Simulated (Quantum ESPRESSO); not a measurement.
# PtS2 (P-3m1): functionals and potentials for phonons, part 4 of 6

Wanted: the same phonon run on PtS2 (P-3m1) at several levels.

Quantum ESPRESSO 7.5; DFT LDA, scalar-relativistic, plane waves, JTH PAW pseudopotentials.

So far, highest optical zone-centre mode (no LO-TO term) (cm⁻¹): step 6 (zone-centre analysis, LDA JTH, Quantum ESPRESSO) 335; step 11 (modes with the sum rule, PBE+D3(BJ), GBRV ultrasoft) 333.

### Step 12. Check by a frozen phonon, PBE+D3(BJ), GBRV ultrasoft

Level of this step: DFT PBE+D3(BJ), scalar-relativistic, plane waves, GBRV ultrasoft pseudopotentials (Quantum ESPRESSO).

The atoms are moved along one mode, by 0.015 Å at most in any Cartesian component, and the restoring forces give its frequency without the response code: a check of the response kernel of this functional.

Contents of frozen.in:

```
&CONTROL
  calculation = 'scf'
  prefix      = 'x'
  outdir      = './tmp'
  pseudo_dir  = './pseudo'
  tprnfor     = .true.
/
&SYSTEM
  ibrav           = 4
  celldm(1)       = 6.77087662
  celldm(3)       = 1.29192586
  nat             = 3
  ntyp            = 2
  ecutwfc         = 40.0
  ecutrho         = 240.0
  occupations     = 'smearing'
  smearing        = 'mv'
  degauss         = 0.02
  vdw_corr        = 'grimme-d3'
  dftd3_version   = 4
  dftd3_threebody = .false.
/
&ELECTRONS
  conv_thr         = 1.0d-11
  mixing_beta      = 0.7
  electron_maxstep = 100
/
ATOMIC_SPECIES
 Pt    195.0840  Pt.upf
 S      32.0600  S.upf
ATOMIC_POSITIONS crystal
 Pt     0.000000000   0.000000000   0.000000000
 S      0.333333333   0.666666667   0.263511683
 S      0.666666667   0.333333333   0.736488317
K_POINTS automatic
 12 12 8 0 0 0
```

The run is started by

```console
OMP_NUM_THREADS=1 mpirun -n 4 pw.x -nk 4 -in frozen.in > frozen.out
```

Log:

```text
[banner, memory and clock lines left out]
Program PWSCF v.7.5

     G-vector sticks info

     bravais-lattice index     =            4
     lattice parameter (alat)  =       6.7709  a.u.
     unit-cell volume          =     347.2985 (a.u.)^3
     number of atoms/cell      =            3
     number of atomic types    =            2
     number of electrons       =        28.00
     number of Kohn-Sham states=           18
     kinetic-energy cutoff     =      40.0000  Ry
     charge density cutoff     =     240.0000  Ry
     scf convergence threshold =      1.0E-11
     mixing beta               =       0.7000
     number of iterations used =            8  plain     mixing
     Exchange-correlation=  SLA  PW   PBX  PBC
                           (   1   4   3   4   0   0   0)

     celldm(1)=   6.770877  celldm(2)=   0.000000  celldm(3)=   1.291926
     celldm(4)=   0.000000  celldm(5)=   0.000000  celldm(6)=   0.000000

     crystal axes: (cart. coord. in units of alat)
               a(1) = (   1.000000   0.000000   0.000000 )
               a(2) = (  -0.500000   0.866025   0.000000 )
               a(3) = (   0.000000   0.000000   1.291926 )

     reciprocal axes: (cart. coord. in units 2 pi/alat)
               b(1) = (  1.000000  0.577350 -0.000000 )
               b(2) = (  0.000000  1.154701  0.000000 )
               b(3) = (  0.000000 -0.000000  0.774038 )

     PseudoPot. # 1 for Pt read from file:
     ./pseudo/Pt.upf
     Pseudo is Ultrasoft + core correction, Zval = 16.0
     Using radial grid of  985 points,  6 beta functions with:
                l(1) =   0
                l(2) =   0
                l(3) =   1
                l(4) =   1
                l(5) =   2
                l(6) =   2
     Q(r) pseudized with  8 coefficients,  rinner =    1.300   1.300   1.300
                                                       1.300   1.300

     PseudoPot. # 2 for S  read from file:
     ./pseudo/S.upf
     Pseudo is Ultrasoft + core correction, Zval =  6.0
     Using radial grid of  907 points,  6 beta functions with:
                l(1) =   0
                l(2) =   0
                l(3) =   1
                l(4) =   1
                l(5) =   2
                l(6) =   2
     Q(r) pseudized with  8 coefficients,  rinner =    1.300   1.300   1.300
                                                       1.300   1.300

     atomic species   valence    mass     pseudopotential
     Pt               16.00   195.08400     Pt( 1.00)
     S                 6.00    32.06000     S ( 1.00)

     12 Sym. Ops., with inversion, found

   Cartesian axes

     site n.     atom                  positions (alat units)
         1        Pt     tau(   1) = (   0.0000000   0.0000000   0.0000000  )
         2        S      tau(   2) = (  -0.0000000   0.5773503   0.3404376  )
         3        S      tau(   3) = (   0.5000000   0.2886751   0.9514883  )

     DFT-D3 Dispersion Correction (no 3-body):
       Reference C6 values for interpolation:

         atom   Coordination number   C6
         S          0.000           268.01
         S          0.995           261.99
         S          1.990           251.62
         Pt         0.000           782.29
         Pt         1.919           692.72
         Pt         6.667           673.75

       Values used:

         atom   Coordination number  R0_AB[au]  C6      C8
         Pt         6.232            3.168    673.75  70061.90
         S          3.832            3.128    251.62  12327.25
         S          3.832            3.128    251.62  12327.25

         Molecular C6 ( Ry / a.u.^6 ) =      3322.79

     number of k points=   131  Marzari-Vanderbilt smearing, width (Ry)=  0.0200

     Number of k-points >= 100: set verbosity='high' to print them.

     Dense  grid:    21823 G-vectors     FFT dimensions: (  36,  36,  45)

     Smooth grid:    11873 G-vectors     FFT dimensions: (  27,  27,  36)

     Initial potential from superposition of free atoms

     starting charge      27.4999, renormalised to      28.0000

     negative rho (up, down):  1.836E-01 0.000E+00
     Starting wfcs are   20 randomized atomic wfcs

     per-process dynamical memory:    41.1 Mb

     Self-consistent Calculation

     iteration #  1     ecut=    40.00 Ry     beta= 0.70
     Davidson diagonalization with overlap
     ethr =  1.00E-02,  avg # of iterations =  3.9

     negative rho (up, down):  1.649E-01 0.000E+00

     WARNING: integrated charge=    28.00068801, expected=    28.00000000

     total energy              =    -257.73183752 Ry
     estimated scf accuracy    <       2.17846520 Ry

     iteration #  2     ecut=    40.00 Ry     beta= 0.70
     Davidson diagonalization with overlap
     ethr =  7.78E-03,  avg # of iterations =  2.6

     negative rho (up, down):  1.725E-01 0.000E+00

     WARNING: integrated charge=    28.00050878, expected=    28.00000000

     total energy              =    -258.26571989 Ry
     estimated scf accuracy    <       6.09650927 Ry

     iteration #  3     ecut=    40.00 Ry     beta= 0.70
     Davidson diagonalization with overlap
     ethr =  7.78E-03,  avg # of iterations =  2.0

     negative rho (up, down):  1.724E-01 0.000E+00

     WARNING: integrated charge=    28.00026510, expected=    28.00000000

     total energy              =    -259.03769247 Ry
     estimated scf accuracy    <       0.08588636 Ry

     iteration #  4     ecut=    40.00 Ry     beta= 0.70
     Davidson diagonalization with overlap
     ethr =  3.07E-04,  avg # of iterations =  2.8

     negative rho (up, down):  1.722E-01 0.000E+00

     WARNING: integrated charge=    28.00004029, expected=    28.00000000

     total energy              =    -259.06035238 Ry
     estimated scf accuracy    <       0.00143765 Ry

     iteration #  5     ecut=    40.00 Ry     beta= 0.70
     Davidson diagonalization with overlap
     ethr =  5.13E-06,  avg # of iterations =  6.3

     negative rho (up, down):  1.723E-01 0.000E+00

     WARNING: integrated charge=    28.00001119, expected=    28.00000000

     total energy              =    -259.06096212 Ry
     estimated scf accuracy    <       0.00043543 Ry

     iteration #  6     ecut=    40.00 Ry     beta= 0.70
     Davidson diagonalization with overlap
     ethr =  1.56E-06,  avg # of iterations =  2.1

     negative rho (up, down):  1.724E-01 0.000E+00

     WARNING: integrated charge=    28.00000287, expected=    28.00000000

     total energy              =    -259.06109743 Ry
     estimated scf accuracy    <       0.00020096 Ry

     iteration #  7     ecut=    40.00 Ry     beta= 0.70
     Davidson diagonalization with overlap
     ethr =  7.18E-07,  avg # of iterations =  1.0

     negative rho (up, down):  1.724E-01 0.000E+00

     total energy              =    -259.06111236 Ry
     estimated scf accuracy    <       0.00001204 Ry

     iteration #  8     ecut=    40.00 Ry     beta= 0.70
     Davidson diagonalization with overlap
     ethr =  4.30E-08,  avg # of iterations =  2.2

     negative rho (up, down):  1.724E-01 0.000E+00

     total energy              =    -259.06111623 Ry
     estimated scf accuracy    <       0.00000098 Ry

     iteration #  9     ecut=    40.00 Ry     beta= 0.70
     Davidson diagonalization with overlap
     ethr =  3.51E-09,  avg # of iterations =  3.8

     negative rho (up, down):  1.724E-01 0.000E+00

     total energy              =    -259.06111655 Ry
     estimated scf accuracy    <       0.00000004 Ry

     iteration # 10     ecut=    40.00 Ry     beta= 0.70
     Davidson diagonalization with overlap
     ethr =  1.53E-10,  avg # of iterations =  3.6

     negative rho (up, down):  1.724E-01 0.000E+00

     total energy              =    -259.06111657 Ry
     estimated scf accuracy    <          2.7E-09 Ry

     iteration # 11     ecut=    40.00 Ry     beta= 0.70
     Davidson diagonalization with overlap
     ethr =  9.78E-12,  avg # of iterations =  2.9

     negative rho (up, down):  1.724E-01 0.000E+00

     total energy              =    -259.06111657 Ry
     estimated scf accuracy    <          3.7E-10 Ry

     iteration # 12     ecut=    40.00 Ry     beta= 0.70
     Davidson diagonalization with overlap
     ethr =  1.34E-12,  avg # of iterations =  2.2

     negative rho (up, down):  1.724E-01 0.000E+00

     End of self-consistent calculation

     Number of k-points >= 100: set verbosity='high' to print the bands.

     the Fermi energy is    12.2028 ev

!    total energy              =    -259.06111657 Ry
     estimated scf accuracy    <          5.7E-12 Ry
     smearing contrib. (-TS)   =       0.00036864 Ry
     internal energy E=F+TS    =    -259.06148521 Ry

     The total energy is F=E-TS. E is the sum of the following terms:
     one-electron contribution =     -74.04518684 Ry
     hartree contribution      =      53.19948302 Ry
     xc contribution           =     -73.78241814 Ry
     ewald contribution        =    -164.33298915 Ry
     DFT-D3 Dispersion         =      -0.10037410 Ry

     convergence has been achieved in  12 iterations

     negative rho (up, down):  1.724E-01 0.000E+00

     Forces acting on atoms (cartesian axes, Ry/au):

     atom    1 type  1   force =     0.00000000    0.00000000    0.00000000
     atom    2 type  2   force =     0.00000000    0.00000000   -0.00751174
     atom    3 type  2   force =    -0.00000000    0.00000000    0.00751174

     Total force =     0.010623     Total SCF correction =     0.000007

     XML data file, charge density, pseudopotentials, collected wavefunctions
```

Elapsed: 18 s, on 4 MPI ranks of Arm Neoverse V2, shared host; 73 s of CPU time.

This step gave:

```
frequency from the forces      : 331.4 cm⁻¹
frequency from linear response : 332.9 cm⁻¹
```

The forces give 331.4 cm⁻¹ against 332.9 cm⁻¹ from linear response after the sum rule.

### Step 13. Check by a frozen phonon, PBE+D3(BJ), GBRV ultrasoft

The atoms are moved along one mode, by 0.015 Å at most in any Cartesian component, and the restoring forces give its frequency without the response code: a check of the response kernel of this functional.

frozen.in: that of step 12 with these lines changed.

```diff
@@ -32,4 +32,4 @@
  Pt     0.000000000   0.000000000   0.000000000
- S      0.333333333   0.666666667   0.263511683
- S      0.666666667   0.333333333   0.736488317
+ S      0.334721904   0.671500755   0.260271215
+ S      0.665278096   0.328499245   0.739728785
 K_POINTS automatic
```

Log:

```text
[banners, grids, parts of the stress and lines that vanish by symmetry left out]
[banner, memory and clock lines left out]
Program PWSCF v.7.5

[...]
kinetic-energy cutoff     =      40.0000  Ry
     charge density cutoff     =     240.0000  Ry
     scf convergence threshold =      1.0E-11
[...]
Exchange-correlation=  SLA  PW   PBX  PBC
                           (   1   4   3   4   0   0   0)
[...]
2 Sym. Ops., with inversion, found
[...]
number of k points=   580  Marzari-Vanderbilt smearing, width (Ry)=  0.0200
[...]
End of self-consistent calculation
[...]
the Fermi energy is    12.2173 ev
!    total energy              =    -259.06115070 Ry
[...]
convergence has been achieved in  12 iterations
[...]
atom    1 type  1   force =     0.00000000    0.00000000    0.00000000
     atom    2 type  2   force =     0.00152038   -0.00588411    0.00020483
     atom    3 type  2   force =    -0.00152038    0.00588411   -0.00020483
     Total force =     0.008600     Total SCF correction =     0.000006

     XML data file, charge density, pseudopotentials, collected wavefunctions
```

Run time: 73 s. Hardware: 4 MPI ranks; 4.9 min of CPU time.

Read from the output:

| Quantity | Value |
| --- | --- |
| frequency from the forces | 292.9 cm⁻¹ |
| frequency from linear response | 295 cm⁻¹ |

The forces give 292.9 cm⁻¹ against 295.0 cm⁻¹ from linear response after the sum rule.

### Step 14. Relaxation, Wu-Cohen GGA, GBRV ultrasoft

The potential files stay those of the level before; they were made for another functional, which input_dft overrides.

This step: DFT Wu-Cohen GGA, scalar-relativistic, plane waves, GBRV ultrasoft pseudopotentials (Quantum ESPRESSO 7.5).

Contents of relax.in:

```
&CONTROL
  calculation   = 'vc-relax'
  prefix        = 'x'
  outdir        = './tmp'
  pseudo_dir    = './pseudo'
  tprnfor       = .true.
  tstress       = .true.
  forc_conv_thr = 2.0d-05
  etot_conv_thr = 1.0d-07
  nstep         = 40
/
&SYSTEM
  ibrav       = 4
  celldm(1)   = 6.73172207
  celldm(3)   = 1.27543403
  nat         = 3
  ntyp        = 2
  ecutwfc     = 48
  ecutrho     = 288.0
  input_dft   = 'wc'
  occupations = 'smearing'
  smearing    = 'mv'
  degauss     = 0.02
/
&ELECTRONS
  conv_thr         = 1.0d-11
  mixing_beta      = 0.7
  electron_maxstep = 100
/
&IONS
/
&CELL
  press_conv_thr = 0.2
/
ATOMIC_SPECIES
 Pt    195.0840  Pt.upf
 S      32.0600  S.upf
ATOMIC_POSITIONS crystal
 Pt     0.000000000   0.000000000   0.000000000
 S      0.333333333   0.666666667   0.261894238
 S      0.666666667   0.333333333   0.738105762
K_POINTS automatic
 12 12 8 0 0 0
```

The run is started by

```console
OMP_NUM_THREADS=1 mpirun -n 4 pw.x -nk 4 -in relax.in > relax.out
```

Log:

```text
[banners, grids, parts of the stress and lines that vanish by symmetry left out]
[banner, memory and clock lines left out]
Program PWSCF v.7.5

[...]
Exchange-correlation= WC
                           (   1   4  11   4   0   0   0)
[...]
kinetic-energy cutoff     =      48.0000  Ry
     charge density cutoff     =     288.0000  Ry
     scf convergence threshold =      1.0E-11
[...]
energy convergence thresh.=      1.0E-07
     force convergence thresh. =      2.0E-05
     press convergence thresh. =      2.0E-01
     Exchange-correlation= WC
                           (   1   4  11   4   0   0   0)
[...]
12 Sym. Ops., with inversion, found
[...]
number of k points=   131  Marzari-Vanderbilt smearing, width (Ry)=  0.0200
[...]
End of self-consistent calculation
[...]
the Fermi energy is    12.7392 ev
[...]
number of k points=   131  Marzari-Vanderbilt smearing, width (Ry)=  0.0200
[...]
c_bands:  1 eigenvalues not converged
     c_bands:  1 eigenvalues not converged
     c_bands:  1 eigenvalues not converged
     c_bands:  1 eigenvalues not converged
     c_bands:  1 eigenvalues not converged
     c_bands:  1 eigenvalues not converged
[...]
End of self-consistent calculation
[...]
the Fermi energy is    11.9202 ev
!    total energy              =    -258.74199443 Ry
[...]
convergence has been achieved in  15 iterations
[...]
atom    1 type  1   force =    -0.00000000   -0.00000000    0.00000000
     atom    2 type  2   force =    -0.00000000   -0.00000000   -0.00000196
     atom    3 type  2   force =    -0.00000000   -0.00000000    0.00000196
     Total force =     0.000003     Total SCF correction =     0.000001
[...]
total   stress  (Ry/bohr**3)                   (kbar)     P=        0.37
[...]
XML data file, charge density, pseudopotentials, collected wavefunctions
```

Elapsed: 3.8 min, on 4 MPI ranks; 15 min of CPU time.

Step by step:

```
step  energy less that of the first step (eV)  largest force (eV/Å)  pressure (GPa)  volume (Å³)
   1                                   0.0000                0.1903            3.57        49.93
   2                                  -0.0111                0.0783            0.20        50.85
   3                                  -0.0115                0.0743            0.13        50.91
   4                                  -0.0120                0.0645            0.08        51.00
   5                                  -0.0126                0.0492            0.06        51.12
   6                                  -0.0134                0.0292            0.04        51.28
   7                                  -0.0141                0.0049            0.01        51.51
   8                                  -0.0147                0.0214           -0.01        51.84
   9                                  -0.0148                0.0232           -0.02        51.96
  10                                  -0.0149                0.0159           -0.03        52.04
  11                                  -0.0149                0.0056           -0.02        52.04
  12                                  -0.0149                0.0006           -0.01        52.01
  13                                  -0.0149                0.0001            0.00        52.00
  14                                  -0.0162                0.0001            0.04        52.00
```

```
conventional cell, symmetrised  before  after  change
                         a (Å)   3.562  3.581  +0.5 %
                         b (Å)   3.562  3.581  +0.5 %
                         c (Å)   4.543  4.681  +3.0 %
              volume (Å³/atom)   16.64  17.33  +4.1 %
```

The atoms that moved most (Å, as changes of fractional coordinates times the final cell):

```
atom     dx     dy      dz  length
  S2  0.000  0.000  -0.026   0.026
  S3  0.000  0.000   0.026   0.026
```

Final coordinates:

```xyz
3
Lattice="3.5814 0.0000 0.0000 -1.7907 3.1016 0.0000 0.0000 0.0000 4.6809" Properties=species:S:1:pos:R:3 pbc="T T T"
Pt    0.0000    0.0000    0.0000
S     0.0000    2.0677    1.1995
S     1.7907    1.0339    3.4814
```

Read from the output:

```
volume per atom : 17.33 Å³
pressure        : 0.03667 GPa
```

The volume changes by +4.1 % from the cell with which this run began.

### Step 15. Ground state, Wu-Cohen GGA, GBRV ultrasoft

Contents of scf.in:

```
&CONTROL
  calculation = 'scf'
  prefix      = 'x'
  outdir      = './tmp'
  pseudo_dir  = './pseudo'
  tprnfor     = .true.
  tstress     = .true.
/
&SYSTEM
  ibrav       = 4
  celldm(1)   = 6.7678572
  celldm(3)   = 1.3070031
  nat         = 3
  ntyp        = 2
  ecutwfc     = 40.0
  ecutrho     = 240.0
  input_dft   = 'wc'
  occupations = 'smearing'
  smearing    = 'mv'
  degauss     = 0.02
/
&ELECTRONS
  conv_thr         = 1.0d-12
  mixing_beta      = 0.7
  electron_maxstep = 100
/
ATOMIC_SPECIES
 Pt    195.0840  Pt.upf
 S      32.0600  S.upf
ATOMIC_POSITIONS crystal
 Pt     0.000000000   0.000000000   0.000000000
 S      0.333333333   0.666666667   0.256246479
 S      0.666666667   0.333333333   0.743753521
K_POINTS automatic
 12 12 8 0 0 0
```

The run is started by

```console
OMP_NUM_THREADS=1 mpirun -n 4 pw.x -nk 4 -in scf.in > scf.out
```

Log:

```text
[banners, grids, parts of the stress and lines that vanish by symmetry left out]
[banner, memory and clock lines left out]
Program PWSCF v.7.5

[...]
Exchange-correlation= WC
                           (   1   4  11   4   0   0   0)
[...]
kinetic-energy cutoff     =      40.0000  Ry
     charge density cutoff     =     240.0000  Ry
     scf convergence threshold =      1.0E-12
[...]
Exchange-correlation= WC
                           (   1   4  11   4   0   0   0)
[...]
12 Sym. Ops., with inversion, found
[...]
number of k points=   131  Marzari-Vanderbilt smearing, width (Ry)=  0.0200
[...]
End of self-consistent calculation
[...]
the Fermi energy is    11.9202 ev
!    total energy              =    -258.74062072 Ry
[...]
convergence has been achieved in  13 iterations
[...]
atom    1 type  1   force =     0.00000000   -0.00000000    0.00000000
     atom    2 type  2   force =    -0.00000000   -0.00000000    0.00001601
     atom    3 type  2   force =     0.00000000    0.00000000   -0.00001601
     Total force =     0.000023     Total SCF correction =     0.000002
[...]
total   stress  (Ry/bohr**3)                   (kbar)     P=       -1.97
[...]
XML data file, charge density, pseudopotentials, collected wavefunctions
```

It took 20 s on 4 MPI ranks; 79 s of CPU time.

This step gave:

```
pressure : -0.1963 GPa
```

(Part 4 of 6 ends here.)

[Host names and launcher messages were left out of these logs when they were recorded.]

[Logs are printed without paths, hosts, clocks, repeated set-up lines and the standing remarks that a program may print on its own settings, such as how far it seeks lower states.]

[Hosts, paths, dates, database ids (printed as entryN), source tags and the programs' standing remarks are cut or masked in the printed files.]
